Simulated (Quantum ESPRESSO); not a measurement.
Records of electronic-structure calculations.

Dielectric function and optical constants of GaN. It takes space group P6_3mc (No. 186, hexagonal). Conventional cell: a = 3.180 Å, b = 3.180 Å, c = 5.166 Å, α = 90.00°, β = 90.00°, γ = 120.00°. Nearest to Ga lie 4 N at 1.94 to 1.95 Å. Nearest to N lie 4 Ga at 1.94 to 1.95 Å. Farther neighbours and most contacts between anions are not listed. The calculation used DFT, PBE, plane waves with norm-conserving potentials (PseudoDojo), scalar-relativistic, independent-particle optical response without local fields and without the non-local commutator (and 2 further levels or steps) in Quantum ESPRESSO 7.5, with response mesh 11×11×6, line width 0.3 eV, cutoff 90 Ry in one of its runs. The electronic dielectric constant ε∞, mean over x, y and z (by symmetry where fewer were run) (independent particles) is 6.56 and the main peak of Im epsilon, first axis is 6.48 eV. It took 4 runs, 5.8 min in all on 4 MPI ranks of Arm Neoverse V2, shared host (the runs of this entry). At this level (PBE, independent particles) GaN has a mean ε∞ = 6.56 and n = 2.58 at 1550 nm (E ∥ x), and Im ε peaks at 6.5 eV (E ∥ x). Distinct maxima of Im ε, read by a parabola through the highest points, lie at 6.48 eV (10), 7.41 eV (7.9), 8.06 eV (7.8) and 8.83 eV (7.2) for E ∥ x or y. The database entry behind the starting cell differs from later determinations by our own check (about 0.3 % short, ideal inner coordinate). The mesh misses the corner K of the hexagonal zone, so gaps read from it can be too wide where band edges lie there. Excitons and phonon-assisted transitions are missing, and so are local fields; PBE gaps are as a rule too small, which pulls the onset down and ε∞ up. epsilon.x leaves out the commutator of the non-local potential, so its intensities are off, as a rule too high.

```xyz
4
Lattice="3.1800 0.0000 0.0000 -1.5900 2.7540 0.0000 0.0000 0.0000 5.1660" Properties=species:S:1:pos:R:3 pbc="T T T"
Ga    1.5900    0.9180    2.5830
Ga    0.0000    1.8360    0.0000
N     1.5900    0.9180    4.5203
N     0.0000    1.8360    1.9373
```

[Machine, clock, banner and «Message from routine» lines are left out of the logs.]

[Logs are printed without paths, hosts, clocks, repeated set-up lines and the standing remarks that a program may print on its own settings, such as how far it seeks lower states.]

[Hosts, paths, dates, database ids (printed as entryN), source tags and the programs' standing remarks are cut or masked in the printed files.]
